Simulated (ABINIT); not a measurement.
# Aluminum (Fm-3m): electron-phonon coupling, part 3 of 5

Aim: phonons of metallic Aluminum (Fm-3m) and how strongly they couple to the electrons.

ABINIT 10.8.3; DFT PBE, scalar-relativistic, plane waves, PseudoDojo norm-conserving pseudopotentials.

So far. Step 3 (Relaxation): The volume changes by -0.8 % in this run and stands -0.8 % from the first cell. The relaxed cell has a = 4.039 Å (conventional setting).

## Step 7: Dispersion

anaddb transforms the dynamical matrices to force constants and back along the path; points of the mesh come back as solved, but for the sum rule and, in polar crystals, the LO-TO term at Γ; the rest is interpolation.

File anaddb.abi:

```
ddb_filepath "all_DDB"
output_file "anaddb.abo"
outdata_prefix "anaddb"
ifcflag 1
ngqpt 4 4 4
nqshft 1
q1shft 0.0 0.0 0.0
asr 1
chneut 0
dipdip 0
dipquad 0
quadquad 0
enunit 0
eivec 0
nph1l 62
qph1l 
    0.0 0.0 0.0 1.0
    0.05 0.0 0.05 1.0
    0.1 0.0 0.1 1.0
    0.15 0.0 0.15 1.0
    0.2 0.0 0.2 1.0
    0.25 0.0 0.25 1.0
    0.3 0.0 0.3 1.0
    0.35 0.0 0.35 1.0
    0.4 0.0 0.4 1.0
    0.45 0.0 0.45 1.0
    0.5 0.0 0.5 1.0
    0.5125 0.025 0.5125 1.0
    0.525 0.05 0.525 1.0
    0.5375 0.075 0.5375 1.0
    0.55 0.1 0.55 1.0
    0.5625 0.125 0.5625 1.0
    0.575 0.15 0.575 1.0
    0.5875 0.175 0.5875 1.0
    0.6 0.2 0.6 1.0
    0.6125 0.225 0.6125 1.0
    0.625 0.25 0.625 1.0
    0.375 0.375 0.75 1.0
    0.3375 0.3375 0.675 1.0
    0.3 0.3 0.6 1.0
    0.2625 0.2625 0.525 1.0
    0.225 0.225 0.45 1.0
    0.1875 0.1875 0.375 1.0
    0.15 0.15 0.3 1.0
    0.1125 0.1125 0.225 1.0
    0.075 0.075 0.15 1.0
    0.0375 0.0375 0.075 1.0
    0.0 0.0 0.0 1.0
    0.05 0.05 0.05 1.0
    0.1 0.1 0.1 1.0
    0.15 0.15 0.15 1.0
    0.2 0.2 0.2 1.0
    0.25 0.25 0.25 1.0
    0.3 0.3 0.3 1.0
    0.35 0.35 0.35 1.0
    0.4 0.4 0.4 1.0
    0.45 0.45 0.45 1.0
    0.5 0.5 0.5 1.0
    0.5 0.475 0.525 1.0
    0.5 0.45 0.55 1.0
    0.5 0.425 0.575 1.0
    0.5 0.4 0.6 1.0
    0.5 0.375 0.625 1.0
    0.5 0.35 0.65 1.0
    0.5 0.325 0.675 1.0
    0.5 0.3 0.7 1.0
    0.5 0.275 0.725 1.0
    0.5 0.25 0.75 1.0
    0.5 0.225 0.725 1.0
    0.5 0.2 0.7 1.0
    0.5 0.175 0.675 1.0
    0.5 0.15 0.65 1.0
    0.5 0.125 0.625 1.0
    0.5 0.1 0.6 1.0
    0.5 0.075 0.575 1.0
    0.5 0.05 0.55 1.0
    0.5 0.025 0.525 1.0
    0.5 0.0 0.5 1.0
```

File mrgddb.in:

```
all_DDB
merged
8
dfpt_gammao_DDB
dfpt_qo_DS1_DDB
dfpt_qo_DS2_DDB
dfpt_qo_DS3_DDB
dfpt_qo_DS4_DDB
dfpt_qo_DS5_DDB
dfpt_qo_DS6_DDB
dfpt_qo_DS7_DDB
```

Started as:

```
> mrgddb < mrgddb.in > mrgddb.log
> OMP_NUM_THREADS=1 anaddb anaddb.abi > anaddb.log
```

Numbers of over 12 decimals in the logs are rounded to 6 here.

anaddb.abo, the main output file:

```text
[banners, grids, parts of the stress and lines that vanish by symmetry left out]
-outvars_anaddb: echo values of input variables ----------------------

 Flags :
[...]
Phonon wavevector (reduced coordinates) :  0.00000  0.00000  0.00000
 Phonon energies in Hartree :
[...]
Phonon frequencies in cm-1    :
-  0.000000E+00  0.000000E+00  0.000000E+00
[...]
Phonon wavevector (reduced coordinates) :  0.05000  0.00000  0.05000
 Phonon energies in Hartree :
[...]
Phonon frequencies in cm-1    :
-  3.397031E+01  3.397031E+01  5.275616E+01
[...]
Phonon wavevector (reduced coordinates) :  0.10000  0.00000  0.10000
 Phonon energies in Hartree :
[...]
Phonon frequencies in cm-1    :
-  6.530858E+01  6.530858E+01  1.025118E+02
[...]
Phonon wavevector (reduced coordinates) :  0.15000  0.00000  0.15000
 Phonon energies in Hartree :
[...]
Phonon frequencies in cm-1    :
-  9.268232E+01  9.268232E+01  1.475895E+02
[...]
Phonon wavevector (reduced coordinates) :  0.20000  0.00000  0.20000
 Phonon energies in Hartree :
[...]
Phonon frequencies in cm-1    :
-  1.164314E+02  1.164314E+02  1.880521E+02
  Phonon wavevector (reduced coordinates) :  0.25000  0.00000  0.25000
 Phonon energies in Hartree :
[...]
Phonon frequencies in cm-1    :
-  1.376689E+02  1.376689E+02  2.248744E+02
  Phonon wavevector (reduced coordinates) :  0.30000  0.00000  0.30000
 Phonon energies in Hartree :
[...]
Phonon frequencies in cm-1    :
-  1.568771E+02  1.568771E+02  2.585042E+02
  Phonon wavevector (reduced coordinates) :  0.35000  0.00000  0.35000
 Phonon energies in Hartree :
[...]
Phonon frequencies in cm-1    :
-  1.733538E+02  1.733538E+02  2.880066E+02
  Phonon wavevector (reduced coordinates) :  0.40000  0.00000  0.40000
 Phonon energies in Hartree :
[...]
Phonon frequencies in cm-1    :
-  1.858629E+02  1.858629E+02  3.113618E+02
  Phonon wavevector (reduced coordinates) :  0.45000  0.00000  0.45000
 Phonon energies in Hartree :
[...]
Phonon frequencies in cm-1    :
-  1.935313E+02  1.935313E+02  3.264006E+02
  Phonon wavevector (reduced coordinates) :  0.50000  0.00000  0.50000
 Phonon energies in Hartree :
[...]
Phonon frequencies in cm-1    :
-  1.960901E+02  1.960901E+02  3.315921E+02
  Phonon wavevector (reduced coordinates) :  0.51250  0.02500  0.51250
 Phonon energies in Hartree :
[...]
Phonon frequencies in cm-1    :
-  1.959549E+02  1.971340E+02  3.311853E+02
  Phonon wavevector (reduced coordinates) :  0.52500  0.05000  0.52500
 Phonon energies in Hartree :
[...]
Phonon frequencies in cm-1    :
-  1.955523E+02  2.001896E+02  3.299686E+02
  Phonon wavevector (reduced coordinates) :  0.53750  0.07500  0.53750
 Phonon energies in Hartree :
[...]
Phonon frequencies in cm-1    :
-  1.948912E+02  2.050422E+02  3.279524E+02
[...]
Phonon wavevector (reduced coordinates) :  0.50000  0.17500  0.67500
 Phonon energies in Hartree :
[...]
Phonon frequencies in cm-1    :
-  2.120659E+02  2.398227E+02  2.963085E+02
  Phonon wavevector (reduced coordinates) :  0.50000  0.15000  0.65000
 Phonon energies in Hartree :
[...]
Phonon frequencies in cm-1    :
-  2.096129E+02  2.306226E+02  3.047793E+02
  Phonon wavevector (reduced coordinates) :  0.50000  0.12500  0.62500
 Phonon energies in Hartree :
[...]
Phonon frequencies in cm-1    :
-  2.067268E+02  2.217996E+02  3.124398E+02
  Phonon wavevector (reduced coordinates) :  0.50000  0.10000  0.60000
 Phonon energies in Hartree :
[...]
Phonon frequencies in cm-1    :
-  2.036579E+02  2.136315E+02  3.190551E+02
  Phonon wavevector (reduced coordinates) :  0.50000  0.07500  0.57500
 Phonon energies in Hartree :
[...]
Phonon frequencies in cm-1    :
-  2.007258E+02  2.065142E+02  3.244185E+02
  Phonon wavevector (reduced coordinates) :  0.50000  0.05000  0.55000
 Phonon energies in Hartree :
[...]
Phonon frequencies in cm-1    :
-  1.982836E+02  2.009236E+02  3.283657E+02
  Phonon wavevector (reduced coordinates) :  0.50000  0.02500  0.52500
 Phonon energies in Hartree :
[...]
Phonon frequencies in cm-1    :
-  1.966599E+02  1.973313E+02  3.307798E+02
  Phonon wavevector (reduced coordinates) :  0.50000  0.00000  0.50000
 Phonon energies in Hartree :
[...]
Phonon frequencies in cm-1    :
-  1.960901E+02  1.960901E+02  3.315921E+02
-
```

Wall time 0.66 s (1 thread of Intel Xeon 6975P-C (Granite Rapids), shared host).

Numbers from this step:

```yaml
lowest_frequency_on_the_path: 0 cm⁻¹
```

Anaddb. The phonon branches at the labelled points (cm⁻¹):

```csv
point,branch 1,branch 2,branch 3
Γ,0,0,0
halfway,138,138,225
X,196,196,332
halfway,193,219,322
U,184,260,294
jump to K,184,260,294
halfway,127,163,244
Γ,0,0,0
halfway,111,111,227
L,140,140,312
halfway,173,216,301
W,215,268,268
halfway,207,222,312
X,196,196,332
```

The phonon branches as a text plot (rows in cm⁻¹):

```
    325 |           ****                                      ***
    311 |         **    *                       ******       *
    297 |                **                    *      **    *
    283 |        *         ****               *         *  *
    269 |                  *   *                         **
    256 |       *        **                  *             *
    242 |               *   *   *                       *   *
    228 |      *                            *          *     *
    214 |              *     **  *                    *  ******
    200 |           ***                              *  *     ***
    187 |    **   **   ****    *           *           *
    173 |        *         **     **                * *
    159 |       *            ** *                  ***
    145 |   *                  *          *     ****
    131 |      *                **            **
    117 |    **                     *       **
    104 |  *                     ***     *
     90 |   *                              *
     76 |                         ***     *
     62 |  *                        **
     48 | *                             **
     35 | *                          *
     21 |                               *
      7 |*                            **
         Γ           X  U|K            Γ         L        W     X
```

All branches are real along the path.

## Step 8: Density of states

Sums over the zone need many more wavevectors than were solved, so the interpolation is sampled on a dense mesh.

File anaddb.abi:

```
ddb_filepath "all_DDB"
output_file "anaddb.abo"
outdata_prefix "anaddb"
ifcflag 1
ngqpt 4 4 4
nqshft 1
q1shft 0.0 0.0 0.0
asr 1
chneut 0
dipdip 0
dipquad 0
quadquad 0
prtdos 2
ng2qpt 19 19 19
dosdeltae 4.5563e-06
ntemper 11
temperinc 100.0
tempermin 0.0
```

Started as:

```
> OMP_NUM_THREADS=1 anaddb anaddb.abi > anaddb.log
```

anaddb.abo, the main output file:

```text
[banners, grids, parts of the stress and lines that vanish by symmetry left out]
-outvars_anaddb: echo values of input variables ----------------------

 Flags :
     ifcflag         1
 Miscellaneous information :
         asr         1
      chneut         0
 Interatomic Force Constants Inputs :
      dipdip         0
     dipquad         0
    quadquad         0
      ifcana         0
      ifcout         0
 Description of grid 1 :
        brav         1
       ngqpt         4         4         4
      nqshft         1
      q1shft
                     0.00000000E+00  0.00000000E+00  0.00000000E+00
 Phonon DOS information :
   dosdeltae  4.55630000E-06
    dossmear  4.55633525E-06
 Description of grid 2 (Fourier interp. or BZ sampling):
      ng2qpt        19        19        19
      ngrids         4
      q2shft         0.00000000E+00  0.00000000E+00  0.00000000E+00

================================================================================

 read the DDB information and perform some checks

  ==== Info on the Cryst% object ====
 Real(R)+Recip(G) space primitive vectors, cartesian coordinates (Bohr,Bohr^-1):
 R(1)=  0.0000000  3.8160460  3.8160460  G(1)= -0.1310257  0.1310257  0.1310257
 R(2)=  3.8160460  0.0000000  3.8160460  G(2)=  0.1310257 -0.1310257  0.1310257
 R(3)=  3.8160460  3.8160460  0.0000000  G(3)=  0.1310257  0.1310257 -0.1310257
 Unit cell volume ucvol=  1.1114011E+02 bohr^3
 Angles (23,13,12)=  6.00000000E+01  6.00000000E+01  6.00000000E+01 degrees
 Time-reversal symmetry is present
 Reduced atomic positions [iatom, xred, symbol]:
    1)    0.0000000  0.0000000  0.0000000  Al

 DDB file with 8 blocks has been read.

================================================================================

 Calculation of the interatomic forces

       Homogeneous q point set in the B.Z.
 Grid q points  :       64
  1)   0.00000000E+00  0.00000000E+00  0.00000000E+00
  2)   2.50000000E-01  0.00000000E+00  0.00000000E+00
  3)   5.00000000E-01  0.00000000E+00  0.00000000E+00
  4)  -2.50000000E-01  0.00000000E+00  0.00000000E+00
  5)   0.00000000E+00  2.50000000E-01  0.00000000E+00
  6)   2.50000000E-01  2.50000000E-01  0.00000000E+00
  7)   5.00000000E-01  2.50000000E-01  0.00000000E+00
  8)  -2.50000000E-01  2.50000000E-01  0.00000000E+00
  9)   0.00000000E+00  5.00000000E-01  0.00000000E+00
 10)   2.50000000E-01  5.00000000E-01  0.00000000E+00
 11)   5.00000000E-01  5.00000000E-01  0.00000000E+00
 12)  -2.50000000E-01  5.00000000E-01  0.00000000E+00
 13)   0.00000000E+00 -2.50000000E-01  0.00000000E+00
 14)   2.50000000E-01 -2.50000000E-01  0.00000000E+00
[...]
58)   2.50000000E-01  5.00000000E-01 -2.50000000E-01
 59)   5.00000000E-01  5.00000000E-01 -2.50000000E-01
 60)  -2.50000000E-01  5.00000000E-01 -2.50000000E-01
 61)   0.00000000E+00 -2.50000000E-01 -2.50000000E-01
 62)   2.50000000E-01 -2.50000000E-01 -2.50000000E-01
 63)   5.00000000E-01 -2.50000000E-01 -2.50000000E-01
 64)  -2.50000000E-01 -2.50000000E-01 -2.50000000E-01

 The interatomic forces have been obtained

================================================================================

 Calculation of phonon density of states

 Average speed of sound partial sums:     0.2039721388E-02 (at units)
-                                   =           4.4623 [km/s]

 Debye frequency from partial sums:     0.1653601704E-02 (Ha)
-                                 =     0.1088017654E+02 (THz)
-Debye temperature from partial sums:     0.5221661190E+03 (K)

 Average speed of sound:     0.2235046892E-02 (at units)
-                      =           4.8896 [km/s]

 Debye frequency from DOS:     0.1811952049E-02 (Ha)
-                        =     0.1192207176E+02 (THz)
-Debye temperature from DOS:     0.5721692032E+03 (K)

-
```

Elapsed: 0.78 s, on 1 thread.

This step gave:

```
share of modes beyond 3i cm⁻¹ on the dense interpolated mesh : 0
zero-point energy per atom                                   : 38.82 meV
heat capacity at 300 K                                       : 22.83 J/(mol atoms K)
vibrational entropy at 300 K                                 : 27.26 J/(mol atoms K)
```

The phonon density of states has structure finer than the step of the table below, so its rows give means over 20 cm⁻¹, whole bins alone (the curve runs from -30 to 362 cm⁻¹). Peaks (cm⁻¹: height): 194.0: 0.0220, 296.0: 0.0271.

Tetrahedra. Phonon density of states against wavenumber; means over each step:

wavenumber (cm⁻¹), phonon density of states (1/cm⁻¹/cell) and a bar:
```
        0     0.0000 
       20     0.0000 
       40     0.0003 
       60     0.0009 #
       80     0.0018 ###
      100     0.0034 #####
      120     0.0061 #########
      140     0.0135 ###################
      160     0.0190 ###########################
      180     0.0211 ##############################
      200     0.0176 #########################
      220     0.0105 ###############
      240     0.0102 ##############
      260     0.0083 ############
      280     0.0149 #####################
      300     0.0197 ############################
      320     0.0027 ####
      340     0.0000
```

Harmonic thermodynamic functions per atom, summed over the density of states scaled to three modes an atom; melting is ignored. Thermodynamic functions:

```csv
T (K),F_vib (meV/atom),S (J/mol-atom/K),C_V (J/mol-atom/K)
0,38.82,0,0
50,38.69,1.162,3.638
100,36.79,6.608,12.69
200,23.58,18.42,20.55
300,-0.32,27.26,22.83
400,-32.2,33.97,23.72
500,-70.27,39.31,24.15
600,-113.4,43.74,24.39
700,-160.7,47.51,24.53
800,-211.7,50.79,24.63
900,-265.9,53.7,24.69
1000,-322.9,56.3,24.74
```

At 300 K the heat capacity has reached 92 % of the Dulong-Petit value.

## Step 9: Levels on a dense mesh

The coupling is a sum over pairs of states at the Fermi level and needs a much denser mesh than the density does.

File nscf.abi:

```
# bands on a dense mesh
iscf -2
getden_filepath "gso_DEN"
tolwfr 1.0d-16
nbdbuf 2
prtwf 1

# basis, mesh and filling
ecut 16.0
ngkpt 36 36 36
nshiftk 1
shiftk 0.0 0.0 0.0
istwfk *1
occopt 7
tsmear 0.01
nband 6
nstep 100
diemac 1000000.0
prtebands 0
prtgsr 0

# cell and atoms
acell 5.396704028 5.396704028 5.396704028
rprim 
    0.0 0.7071067812 0.7071067812
    0.7071067812 0.0 0.7071067812
    0.7071067812 0.7071067812 0.0
ntypat 1
znucl 13
natom 1
typat 1
xred 
    0.0 0.0 0.0
pp_dirpath "./pseudo"
pseudos "Al.upf"
```

Started as:

```
> OMP_NUM_THREADS=1 mpirun -n 2 abinit nscf.abi > nscf.log
```

nscf.abo, the main output file:

```text
[banners, grids, parts of the stress and lines that vanish by symmetry left out]
- input  file    -> nscf.abi
- output file    -> nscf.abo
- root for input  files -> nscfi
[...]
Symmetries : space group Fm -3 m (#225); Bravais cF (face-center cubic)
[...]
mpw =         349          nfft =        8000          nkpt =        1240
[...]
== DATASET  1 ==================================================================
[...]
cutoff_energies: {ecut:  16.0, pawecutdg:  -1.0, }
[...]
-outvars: echo values of variables after computation
            acell      5.3967040280E+00  5.3967040280E+00  5.3967040280E+00 Bohr
================================================================================
```

The job ended after 17 s (2 MPI ranks).

(Continued in part 4 of 5.)

[Host names and launcher messages were left out of these logs when they were recorded.]

[Logs are printed without paths, hosts, clocks, repeated set-up lines and the standing remarks that a program may print on its own settings, such as how far it seeks lower states.]

[Hosts, paths, dates, database ids (printed as entryN), source tags and the programs' standing remarks are cut or masked in the printed files.]
